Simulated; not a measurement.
## Lu_Sr (−1) in a 54-atom cell of SrO (Fm-3m)

Aim: the structure, spin and electronic states of Lu_Sr in SrO (Fm-3m) with charge −1. The model is a cell of 54 host atoms with 1 Sr taken out and 1 Lu put in.

Main program and level: unnamed code; plane-wave PAW DFT, r2SCAN; relaxation and single points of a defect supercell at fixed charge in a uniform background.

## 1. The structure

The cell holds 54 atoms: 26 Sr, 27 O and 1 Lu. Its edges and angles: a = 10.947 Å, b = 10.947 Å, c = 10.947 Å, α = 60.0°, β = 60.0°, γ = 60.0°. It derives from SrO (space group Fm-3m). Nearest the centre at fractional (0.500, 0.500, 0.500): Lu27 at 0.00 Å, O30 at 2.58 Å, O36 at 2.58 Å, O52 at 2.58 Å, O48 at 2.58 Å, O46 at 2.58 Å, O34 at 2.58 Å, Sr11 at 3.65 Å. The cell carries charge −1.

As a file:

```xyz
54
Lattice="0.0000 7.7404 7.7404 7.7404 0.0000 7.7404 7.7404 7.7404 0.0000" Properties=species:S:1:pos:R:3 pbc="T T T"
Sr    2.5801    2.5801    2.5801
O     0.0000    0.0000    0.0000
Sr    5.1603    5.1603    2.5801
O     2.5801    2.5801    0.0000
Sr    7.7404    7.7404    2.5801
O     5.1603    5.1603    0.0000
Sr    5.1603    2.5801    5.1603
O     2.5801    0.0000    2.5801
Sr    7.7404    5.1603    5.1603
O     5.1603    2.5801    2.5801
Sr   10.3205    7.7404    5.1603
O     7.7404    5.1603    2.5801
Sr    7.7404    2.5801    7.7404
O     5.1603    0.0000    5.1603
Sr   10.3205    5.1603    7.7404
O     7.7404    2.5801    5.1603
Sr   12.9007    7.7404    7.7404
O    10.3205    5.1603    5.1603
Sr    2.5801    5.1603    5.1603
O     0.0000    2.5801    2.5801
Sr    5.1603    7.7404    5.1603
O     2.5801    5.1603    2.5801
Sr    7.7404   10.3205    5.1603
O     5.1603    7.7404    2.5801
Sr    5.1603    5.1603    7.7404
O     2.5801    2.5801    5.1603
Lu    7.7404    7.7404    7.7404
O     5.1603    5.1603    5.1603
Sr   10.3205   10.3205    7.7404
O     7.7404    7.7404    5.1603
Sr    7.7404    5.1603   10.3205
O     5.1603    2.5801    7.7404
Sr   10.3205    7.7404   10.3205
O     7.7404    5.1603    7.7404
Sr   12.9007   10.3205   10.3205
O    10.3205    7.7404    7.7404
Sr    2.5801    7.7404    7.7404
O     0.0000    5.1603    5.1603
Sr    5.1603   10.3205    7.7404
O     2.5801    7.7404    5.1603
Sr    7.7404   12.9007    7.7404
O     5.1603   10.3205    5.1603
Sr    5.1603    7.7404   10.3205
O     2.5801    5.1603    7.7404
Sr    7.7404   10.3205   10.3205
O     5.1603    7.7404    7.7404
Sr   10.3205   12.9007   10.3205
O     7.7404   10.3205    7.7404
Sr    7.7404    7.7404   12.9007
O     5.1603    5.1603   10.3205
Sr   10.3205   10.3205   12.9007
O     7.7404    7.7404   10.3205
Sr   12.9007   12.9007   12.9007
O    10.3205   10.3205   10.3205
```

Known beforehand: the electronic dielectric constant, 3.86, and the static one, 21.43, computed on the host (DFPT, PBEsol, on the r2SCAN cell), and a cell off the functional's own equilibrium shifts the ionic part.

The cell's shortest repeat is 10.9 Å.

The run is spin-polarised, with the moment locked to 2 μB.

## 2. Relaxation, r2SCAN

Each atom starts 0.05 Å or so off its site in a random direction: a symmetric start keeps its symmetry, and would miss off-centre moves and Jahn–Teller distortions. Forces are taken at one point at (¼, ¼, ¼). The cell holds 1 electron more than the neutral one, with a uniform background that keeps it neutral on the whole. The moment is locked at 2 μB to get this spin state; other moments, where tried, are runs of their own.

Contents of qm1_M2.relax/input.yaml:

```yaml
crystal:
  lattice:
    - [0.0, 2.58013597, 2.58013597]
    - [2.58013597, 0.0, 2.58013597]
    - [2.58013597, 2.58013597, 0.0]
  atoms:
    - { symbol: Sr, position: [0.5, 0.5, 0.5] }
    - { symbol: O, position: [0.0, 0.0, 0.0] }
  supercell: [3, 3, 3]
  defects: [{ substitution: { at: 26, symbol: Lu } }]
total_charge: -1
basis:
  ecutwfc: 500
  xc_grid: 2
hamiltonian:
  xc: r2scan
  pseudopotentials: { kind: paw, paw: { folder: soft_1 } }
kpoints:
  mp_grid: { grid: [1, 1, 1], shift: [0.25, 0.25, 0.25] }
magnetization:
  spin_polarized: true
  initial_magnetization: 2
  spin_locking: { lock_magnetization: hard }
scf:
  occupations: { method: fixed }
  max_iter: 100
output:
  forces: true
  charged_corrections: { epsilon: 3.86, static_epsilon: 21.43 }
relax:
  f_tol: 0.02
  max_steps: 80
  random_displacement: { amplitude: 0.05, seed: 5874 }
checkpoint:
  write: "../qm1_M2.relax.run"
  compress: false
  write_wavefunctions: true
  write_every: 100000
```

On the command line:

```bash
> dft run input.yaml --threads 4 --pin off --max-ram 15073MiB --backend cpu --events-out ev --progress --plain --runs-dir out
```

Numbers of over 12 decimals in the logs are rounded to 6 here.

The program printed:

```text
[... repeated set-up lines and file paths are left out, and long positions are rounded to six places ...]
Warning: This run holds its total moment fixed (magnetization.spin_locking.lock_magnetization: hard) and mixes its density by anderson or broyden (scf.mixing.algorithm, typed or taken by auto). [...]
Engine: dft, aarch64-unknown-linux-gnu
Pseudopotentials: kind: paw
Pseudopotential: Sr, paw, valence charge 10, recommended cutoff 500 eV (meta_gga), soft_1/Sr.paw
Pseudopotential: O, paw, valence charge 6, recommended cutoff 500 eV (meta_gga), soft_1/O.paw
Pseudopotential: Lu, paw, valence charge 25, recommended cutoff 500 eV (meta_gga), soft_1/Lu.paw
Functional definition: r2SCAN
  parameter k0 = 0.174
  parameter k1 = 0.065
  parameter a1 = 4.9479
  exchange = r2scan_x(k0 = k0, k1 = k1, a1 = a1)
  correlation = r2scan_c
Crystal: 54 atoms, lattice volume = 927.516 Å³
Basis set: ecut = 500 eV, 23505 PW (Γ), exchange–correlation on 160×160×160 points (8 copies of the dense FFT grid, shifted against one another)
Bands: 279, of which v1, the nominal top of the filled ones, is band 224 counted from 1 (223 counted from 0)
Symmetry: 1 space group operations
k-points: 1
Non-local potential: Sr, projectors of the file, l = 0: 3, l = 1: 2, l = 2: 2
Non-local potential: O, projectors of the file, l = 0: 2, l = 1: 2, l = 2: 1
Non-local potential: Lu, projectors of the file, l = 0: 3, l = 1: 2, l = 2: 2, l = 3: 3
PAW form: soft (Blöchl's): semilocal exchange-correlation on the pseudo side does not see the compensation charge
PAW frozen core: Sr, regenerated for the run's functional (the file was generated under x = pbe(κ = 0.804, μ = 0.219515), c = pbe(β = 0.066725))
PAW frozen core: O, regenerated for the run's functional (the file was generated under x = pbe(κ = 0.804, μ = 0.219515), c = pbe(β = 0.066725))
PAW frozen core: Lu, regenerated for the run's functional (the file was generated under x = pbe(κ = 0.804, μ = 0.219515), c = pbe(β = 0.066725))
PAW one-centre angular grid: Sr, 302 points (default); XC on 160 Gauss nodes
PAW one-centre angular grid: O, 302 points (default); XC on 160 Gauss nodes
PAW one-centre angular grid: Lu, 974 points (default); XC on 160 Gauss nodes
Initial density: superposition of atomic densities (chi_scale 0.1, normalization cell, long waves kept (reshape's long-wave potential 0.10 eV rms))
Starting moments: Σ|m| = 2 μB on 54 of 54 sites
Initial wavefunctions: pseudopotential atomic-orbital guess
Functional: x = r2scan, c = r2scan; τ floored in thin density (d = 2e-4 eV/Å³)
SCF iter   1: F=—  HF=-122608.781094 eV  |F-HF|=—  |Δ(HF+E_count)|=         —  Δρ=4.19e-2 (↑4.19e-2 ↓4.05e-2)  dr2=4.93e1  dr2_τ=5.04e-1  dr2_m=3.56e-2  M=2.000 μB ∫|m|=2.006 μB  β_m=1.20  ethr=3.10e-3  ⟨swp⟩=8.0  Hψ=2626  notcnv=0  defer=101
preconditioner: auto → Resta (q_TF=auto, 2.417 Å⁻¹)  ε∞=3.4  [insulator: Δε(μ)=0.043 eV  Ē_g=15.437 eV  n_scr=228 (ndim 8)  ℏωp=24.0 eV  f_vac=0.000  ε∞_Penn≈3.4]
spin=Collinear: Resta preconditioning applied to the charge; magnetization (m = ρ↑ − ρ↓) channel mixes plain (no charge-response kernel on spin).
SCF iter   2: F=—  HF=-122604.468425 eV  |F-HF|=—  |Δ(HF+E_count)|=    4.31e0  Δρ=1.61e-2 (↑1.61e-2 ↓1.59e-2)  dr2=9.20e0  dr2_τ=2.09e-1  dr2_m=2.16e-3  M=2.000 μB ∫|m|=2.105 μB  β_m=1.20  ethr=3.10e-3  ⟨swp⟩=3.0  Hψ=1069  notcnv=0  defer=99  κ⁻¹=1.0e0(r=1)
SCF iter   3: F=—  HF=-122604.866032 eV  |F-HF|=—  |Δ(HF+E_count)|=   3.98e-1  Δρ=1.02e-2 (↑1.02e-2 ↓1.01e-2)  dr2=4.32e0  dr2_τ=3.64e-2  dr2_m=5.28e-4  M=2.000 μB ∫|m|=2.167 μB  β_m=1.20  ethr=2.05e-3  ⟨swp⟩=2.0  Hψ=608  notcnv=0  defer=102  κ⁻¹=2.8e-2(r=2)
SCF iter   4: F=—  HF=-122606.202907 eV  |F-HF|=—  |Δ(HF+E_count)|=    1.34e0  Δρ=3.96e-3 (↑3.86e-3 ↓3.96e-3)  dr2=7.00e-1  dr2_τ=5.44e-3  dr2_m=4.43e-4  M=2.000 μB ∫|m|=2.223 μB  β_m=1.20  ethr=9.64e-4  ⟨swp⟩=3.0  Hψ=994  notcnv=0  defer=104  κ⁻¹=7.5e-3(r=3)
SCF iter   5: F=—  HF=-122606.310832 eV  |F-HF|=—  |Δ(HF+E_count)|=   1.08e-1  Δρ=2.05e-3 (↑2.04e-3 ↓2.05e-3)  dr2=9.67e-2  dr2_τ=1.89e-3  dr2_m=4.20e-4  M=2.000 μB ∫|m|=2.267 μB  β_m=1.20  ethr=1.56e-4  ⟨swp⟩=2.5  Hψ=1057  notcnv=0  defer=103  κ⁻¹=1.3e-3(r=4)
SCF iter   6: F=—  HF=-122606.343837 eV  |F-HF|=—  |Δ(HF+E_count)|=   3.30e-2  Δρ=1.23e-3 (↑1.23e-3 ↓1.23e-3)  dr2=3.97e-2  dr2_τ=6.29e-4  dr2_m=1.11e-5  M=2.000 μB ∫|m|=2.282 μB  β_m=1.20  ethr=2.16e-5  ⟨swp⟩=3.5  Hψ=896  notcnv=0  defer=106  κ⁻¹=2.3e-4(r=5)
SCF iter   7: F=—  HF=-122606.356895 eV  |F-HF|=—  |Δ(HF+E_count)|=   1.31e-2  Δρ=3.78e-4 (↑3.78e-4 ↓3.13e-4)  dr2=3.94e-3  dr2_τ=1.08e-4  dr2_m=2.25e-4  M=2.000 μB ∫|m|=2.273 μB  β_m=1.20  ethr=8.86e-6  ⟨swp⟩=5.0  Hψ=904  notcnv=0  defer=106  κ⁻¹=6.1e-5(r=6)
SCF iter   8: F=—  HF=-122606.360140 eV  |F-HF|=—  |Δ(HF+E_count)|=   3.25e-3  Δρ=2.14e-4 (↑2.14e-4 ↓1.58e-4)  dr2=2.19e-3  dr2_τ=2.34e-5  dr2_m=5.10e-5  M=2.000 μB ∫|m|=2.271 μB  β_m=1.20  ethr=8.80e-7  ⟨swp⟩=3.5  Hψ=1029  notcnv=0  defer=106  κ⁻¹=1.1e-5(r=7)
SCF iter   9: F=—  HF=-122606.360222 eV  |F-HF|=—  |Δ(HF+E_count)|=   8.22e-5  Δρ=1.08e-4 (↑1.07e-4 ↓1.08e-4)  dr2=1.85e-4  dr2_τ=6.20e-6  dr2_m=1.72e-6  M=2.000 μB ∫|m|=2.270 μB  β_m=1.20  ethr=4.88e-7  ⟨swp⟩=4.0  Hψ=924  notcnv=0  defer=106  κ⁻¹=3.4e-6(r=8)
SCF iter  10: F=—  HF=-122606.360406 eV  |F-HF|=—  |Δ(HF+E_count)|=   1.84e-4  Δρ=6.76e-5 (↑6.76e-5 ↓6.27e-5)  dr2=8.64e-5  dr2_τ=2.34e-6  dr2_m=1.22e-6  M=2.000 μB ∫|m|=2.268 μB  β_m=1.20  ethr=4.12e-8  ⟨swp⟩=3.0  Hψ=877  notcnv=0  defer=106  κ⁻¹=6.0e-6(r=8)
SCF iter  11: F=—  HF=-122606.360488 eV  |F-HF|=—  |Δ(HF+E_count)|=   8.21e-5  Δρ=3.08e-5 (↑3.02e-5 ↓3.08e-5)  dr2=1.71e-5  dr2_τ=3.73e-7  dr2_m=2.04e-7  M=2.000 μB ∫|m|=2.266 μB  β_m=1.20  ethr=1.93e-8  ⟨swp⟩=2.5  Hψ=899  notcnv=0  defer=106  κ⁻¹=1.8e-6(r=8)
SCF iter  12: F=—  HF=-122606.360500 eV  |F-HF|=—  |Δ(HF+E_count)|=   1.18e-5  Δρ=1.72e-5 (↑1.72e-5 ↓1.72e-5)  dr2=6.12e-6  dr2_τ=6.72e-8  dr2_m=7.15e-8  M=2.000 μB ∫|m|=2.266 μB  β_m=1.20  ethr=2.23e-9  ⟨swp⟩=5.0  Hψ=1558  notcnv=0  κ⁻¹=4.5e-6(r=8)
SCF iter  13: F=—  HF=-122606.360500 eV  |F-HF|=—  |Δ(HF+E_count)|=   2.84e-7  Δρ=5.80e-6 (↑5.80e-6 ↓4.73e-6)  dr2=1.33e-6  dr2_τ=1.06e-8  dr2_m=4.92e-8  M=2.000 μB ∫|m|=2.266 μB  β_m=1.20  ethr=1.37e-9  ⟨swp⟩=4.5  Hψ=1467  notcnv=0  κ⁻¹=1.5e-5(r=8)
SCF iter  14: F=-122606.360500 eV  HF=-122606.360500 eV  |F-HF|=3.73e-8  |Δ(HF+E_count)|=   2.20e-7  Δρ=1.89e-6 (↑1.89e-6 ↓1.75e-6)  dr2=1.26e-7  dr2_τ=1.22e-9  dr2_m=4.11e-9  M=2.000 μB ∫|m|=2.266 μB  ethr=2.97e-10  ⟨swp⟩=4.0  Hψ=1397  notcnv=0
SCF 1 converged in 14 iterations: F = -122606.360500 eV  dr2 = 1.26e-7
[...]
SCF iter   4: F=—  HF=-122607.784979 eV  |F-HF|=—  |Δ(HF+E_count)|=   7.31e-5  Δρ=3.28e-5 (↑3.26e-5 ↓3.28e-5)  dr2=3.62e-5  dr2_τ=5.52e-7  dr2_m=2.22e-8  M=2.000 μB ∫|m|=2.298 μB  β_m=1.20  ethr=7.76e-8  ⟨swp⟩=2.0  Hψ=856  notcnv=0  defer=102  κ⁻¹=6.3e-4(r=3)
SCF iter   5: F=—  HF=-122607.786738 eV  |F-HF|=—  |Δ(HF+E_count)|=   1.76e-3  Δρ=1.80e-5 (↑1.80e-5 ↓1.78e-5)  dr2=1.26e-5  dr2_τ=1.23e-7  dr2_m=4.79e-9  M=2.000 μB ∫|m|=2.298 μB  β_m=1.20  ethr=8.09e-9  ⟨swp⟩=2.5  Hψ=856  notcnv=0  defer=95  κ⁻¹=2.9e-4(r=4)
SCF iter   6: F=—  HF=-122607.786740 eV  |F-HF|=—  |Δ(HF+E_count)|=   2.34e-6  Δρ=6.63e-6 (↑6.51e-6 ↓6.63e-6)  dr2=1.22e-6  dr2_τ=2.98e-8  dr2_m=6.07e-9  M=2.000 μB ∫|m|=2.298 μB  β_m=1.20  ethr=2.80e-9  ⟨swp⟩=2.0  Hψ=856  notcnv=0  defer=95  κ⁻¹=6.4e-5(r=5)
SCF iter   7: F=—  HF=-122607.786741 eV  |F-HF|=—  |Δ(HF+E_count)|=   3.46e-7  Δρ=3.87e-6 (↑3.87e-6 ↓3.87e-6)  dr2=2.30e-7  dr2_τ=7.35e-9  dr2_m=8.19e-10  M=2.000 μB ∫|m|=2.298 μB  β_m=1.20  ethr=2.73e-10  ⟨swp⟩=2.0  Hψ=857  notcnv=0  defer=95  κ⁻¹=6.5e-6(r=6)
SCF iter   8: F=—  HF=-122607.786741 eV  |F-HF|=—  |Δ(HF+E_count)|=   1.59e-7  Δρ=1.81e-6 (↑1.80e-6 ↓1.81e-6)  dr2=4.53e-8  dr2_τ=1.85e-9  dr2_m=1.03e-9  M=2.000 μB ∫|m|=2.298 μB  β_m=1.20  ethr=2.23e-11  ⟨swp⟩=4.0  Hψ=1593  notcnv=0  κ⁻¹=2.4e-6(r=7)
SCF iter   9: F=-122607.786741 eV  HF=-122607.786741 eV  |F-HF|=1.28e-9  |Δ(HF+E_count)|=   2.34e-8  Δρ=5.44e-7 (↑5.44e-7 ↓5.40e-7)  dr2=5.49e-9  dr2_τ=1.46e-10  dr2_m=1.85e-10  M=2.000 μB ∫|m|=2.298 μB  ethr=1.01e-11  ⟨swp⟩=3.5  Hψ=1458  notcnv=0
SCF 6 converged in 9 iterations: F = -122607.786741 eV  dr2 = 5.49e-9
relax step   6: F+E_penalty+E_count = -122607.78674072 eV  Δ(F+E_penalty+E_count) = -7.112e-4 eV  max|allowed force component| = 1.728e-2 eV/Å  Δτ_max = 0.0097 Å  (9 SCF iters, accepted)
NSCF: frozen V_eff on 1 k-points
the band table was solved once a step of the walk had ended and its energy, with any forces and stress, was formed, with the checks that follow a solve (2904 applications of the Hamiltonian). They found nothing against the state; [...]
iter 1 solved again at ethr=1.25e-12 eV; its pass at ethr=3.10e-3 eV (dr2=5.62e-9 eV) is discarded
SCF iter   1: F=—  HF=-122607.786741 eV  |F-HF|=—  |Δ(HF+E_count)|=         —  Δρ=5.44e-7 (↑5.44e-7 ↓5.40e-7)  dr2=5.52e-9  dr2_τ=1.45e-10  dr2_m=1.85e-10  M=2.000 μB ∫|m|=2.298 μB  β_m=1.20  ethr=1.25e-12  ⟨swp⟩=2.0  Hψ=1976  notcnv=0
SCF iter   2: F=-122607.786741 eV  HF=-122607.786741 eV  |F-HF|=1.63e-9  |Δ(HF+E_count)|=  3.49e-10  Δρ=3.88e-7 (↑3.80e-7 ↓3.88e-7)  dr2=3.05e-9  dr2_τ=7.02e-11  dr2_m=1.41e-11  M=2.000 μB ∫|m|=2.298 μB  ethr=1.23e-12  ⟨swp⟩=2.0  Hψ=1014  notcnv=0
SCF 7 converged in 2 iterations: F = -122607.786741 eV  dr2 = 3.05e-9
NSCF: frozen V_eff on 1 k-points
the band table was solved once a step of the walk had ended and its energy, with any forces and stress, was formed, with the checks that follow a solve (1950 applications of the Hamiltonian). They found nothing against the state; [...]
SCF converged after 2 iterations
Stability not checked: this state was not tested for a lower state beside it, because the mixer in use, unlike msr1, does not test its closes by its own steps (another_mixer; see scf.mixing.algorithm and scf.lower_state_search)
Magnetization: 2.0000 μB (225.0000 up, 223.0000 down)
Absolute magnetization: 2.2874 μB (∫|ρ↑−ρ↓|, with the PAW one-centre terms)
Spin contamination: 0.0012 ħ² per cell (⟨S²⟩ above its minimum at these occupations)
Per-site moments (μB) at R_I (Å): [(0.015198, 1.062298), (-0.00402075, 1.060897), (0.016485, 1.064284), [... 51 left out ...]
Free energy (F): -122607.786741 eV
Harris-Foulkes:  -122607.786741 eV  (|F-HF|=1.63e-9)
Internal energy: -122607.786741 eV  (E = F + TS)
E sigma→0 (E₀):  -122607.786741 eV
Fermi energy:    11.750073 (↑ 11.750073, ↓ 7.536138) eV
--- Per-component energies (eV) ---
  E_band       = -1890.300167
  E_kinetic    = 11146.536011
  E_local      = -32632.916255  (includes V_loc(G=0)·N_el)
  E_nonlocal   = 8110.786448
  E_hartree    = 10332.907965
  E_xc         = -6475.290293
  E_vxc        = -7571.314315  (∫ρ·V_xc dr)
  E_paw        = -82374.304552  (= ΣΔE_a)
  E_vpaw       = -2043.536558  (= ΣTr[D̂ρ^β])
  E_aug_tail   = 0.007330  (compensation charges beyond the density's cutoff)
  E_vtau       = 434.321405  (kinetic-family band-sum trace: ∫τ·v_τ [+ j·A + Jᵃ·Aᵃ] dr)
  E_ewald      = -30711.527147
  E_core_change = -3.986247  (= ΣΔE_core)
  E_smearing   = -0.000000  (= −TS)
  E_closure    = 0.000000  (closes the sum)
  E_deformation_potential = -18.635806  (in the stress; not in F)
  Σ components = -122607.786741   (vs F -122607.786741, Δ=0.00e0)
--- Forces (eV/Å), atoms counted from 1 ---
  atom   1  Sr    -0.01279870    -0.00793661    -0.01731253
  atom   2  O     -0.01120421     0.00104611    -0.00431156
  [... 6 atoms left out ...]
  atom   9  Sr     0.00112177    -0.00263373     0.00048103
  [... 1 atom left out ...]
  atom  11  Sr    -0.00025295    -0.00770598     0.00102368
  [... 3 atoms left out ...]
  atom  15  Sr    -0.00146397    -0.00095806     0.00751686
  [... 11 atoms left out ...]
  atom  27  Lu    -0.00404308    -0.00034899     0.00436222
  [... 2 atoms left out ...]
  atom  30  O      0.00494516    -0.00650484     0.00113716
  [... 3 atoms left out ...]
  atom  34  O     -0.00772368     0.00184299     0.00083619
  [... 1 atom left out ...]
  atom  36  O     -0.00040426     0.00010926    -0.00725980
  [... 9 atoms left out ...]
  atom  46  O      0.00300146    -0.00502528     0.00590267
  [... 1 atom left out ...]
  atom  48  O      0.01273843    -0.00229490    -0.00116970
  [... 3 atoms left out ...]
  atom  52  O      0.00130440     0.00094263    -0.00174083
  [... 2 atoms left out ...]
  max |Σ_I F_I| component: 1.09e-3 eV/Å
--- Charged-cell corrections in eV (Makov–Payne, q = -1.000 e, ε = 21.430) ---
  F (periodic)     = -122607.786741  (uncorrected; the corrections below are reported, never added to it)
  E_corr1          = +0.099502  (monopole, q²α_M/2εL)
  F Makov-Payne    = -122607.687239  (F + E_corr1; no measured alignment; for a localised charge, not one spread in a band: unchecked)
  no potential alignment in this run, which stands beside a crystal: run the host's input off dft write-host-input, and read the two finished runs by dft place-levels (neither reads a slab, a wire or a sheet, whose cell leaves a vacuum)
--- Band table (eV) ---
  k-point 0 ↑: bands = ["-47.1098", "-25.8605", "-25.8112", "-25.8088", [... 271 left out ...] "15.4982", "15.5630", "15.9144", "15.9157"]
  k-point 0 ↓: bands = ["-47.0937", "-25.8323", "-25.7832", "-25.7808", [... 271 left out ...] "15.5566", "15.6114", "15.9902", "15.9912"]
--- Relaxed structure (6 steps of the walk, 6 accepted, 0 SCFs on fresh bases) ---
  F+E_penalty+E_count = -122607.78674072 eV   max|allowed force component| = 1.728e-2 eV/Å
  atoms:
    - { symbol: Sr, position: [0.166539, 0.166901, 0.166843] }
    - { symbol: O, position: [-0.000528, 0.000251, -4.093656305300921e-5] }
    [... 6 atoms left out ...]
    - { symbol: Sr, position: [0.166884, 0.500465, 0.500496] }
    [... 1 atom left out ...]
    - { symbol: Sr, position: [0.167556, 0.499868, 0.832167] }
    [... 3 atoms left out ...]
    - { symbol: Sr, position: [0.167500, 0.831938, 0.500041] }
    [... 11 atoms left out ...]
    - { symbol: Lu, position: [0.499624, 0.499867, 0.499981] }
    [... 2 atoms left out ...]
    - { symbol: O, position: [0.349327, 0.349379, 0.650171] }
    [... 3 atoms left out ...]
    - { symbol: O, position: [0.349146, 0.650079, 0.349673] }
    [... 1 atom left out ...]
    - { symbol: O, position: [0.349660, 0.650271, 0.650292] }
    [... 9 atoms left out ...]
    - { symbol: O, position: [0.649799, 0.349359, 0.349578] }
    [... 1 atom left out ...]
    - { symbol: O, position: [0.650253, 0.349589, 0.650245] }
    [... 3 atoms left out ...]
    - { symbol: O, position: [0.650075, 0.650272, 0.349732] }
    [... 2 atoms left out ...]
```

It took 4.9 min on 4 threads of Arm Neoverse V2, shared host; peak memory 4 GiB.

The steps of the relaxation:

```tsv
step	energy less that of the first step (eV)	largest force component (eV/Å)
1	0.0000	1.1987
2	-1.0290	0.7352
3	-1.3775	0.2621
4	-1.4225	0.0636
5	-1.4255	0.0283
6	-1.4262	0.0173
```

The atoms that moved most (Å, from the sites as typed, ahead of the random displacement, the mean shift of all atoms taken out):

```tsv
atom	dx	dy	dz	length
O36	-0.253	0.003	0.003	0.253
O34	-0.001	0.252	-0.003	0.252
O52	0.001	0.002	-0.252	0.252
O30	-0.002	-0.001	0.251	0.251
O48	0.000	-0.251	0.002	0.251
O46	0.251	-0.001	-0.003	0.251
O14	0.008	-0.009	0.010	0.015
Sr29	-0.009	-0.009	-0.009	0.015
```

The largest force component ends at 0.0173 eV/Å, within the tolerance of 0.02 eV/Å. The energy fell by 1.43 eV, counted from the randomly displaced start.

Neighbours of Lu27 at the end:

```tsv
atom	distance (Å)
O36	2.328
O30	2.328
O34	2.328
O52	2.329
O48	2.329
O46	2.329
Sr23	3.635
Sr15	3.635
Sr39	3.636
Sr11	3.636
Sr31	3.636
Sr9	3.636
Sr21	3.636
Sr29	3.636
Sr43	3.637
Sr45	3.637
```

(Part 1 of 2 ends here.)

[Logs are printed without paths, hosts, clocks, repeated set-up lines and the standing remarks that a program may print on its own settings, such as how far it seeks lower states.]

[Hosts, paths, dates, database ids (printed as entryN), source tags and the programs' standing remarks are cut or masked in the printed files.]

[A defect's name tells the site on which it was built; relaxed atoms can leave that site.]

[For some hosts the program warned that the k-mesh of the response run may be too coarse for force constants and the static dielectric constant; such warnings are not shown here.]
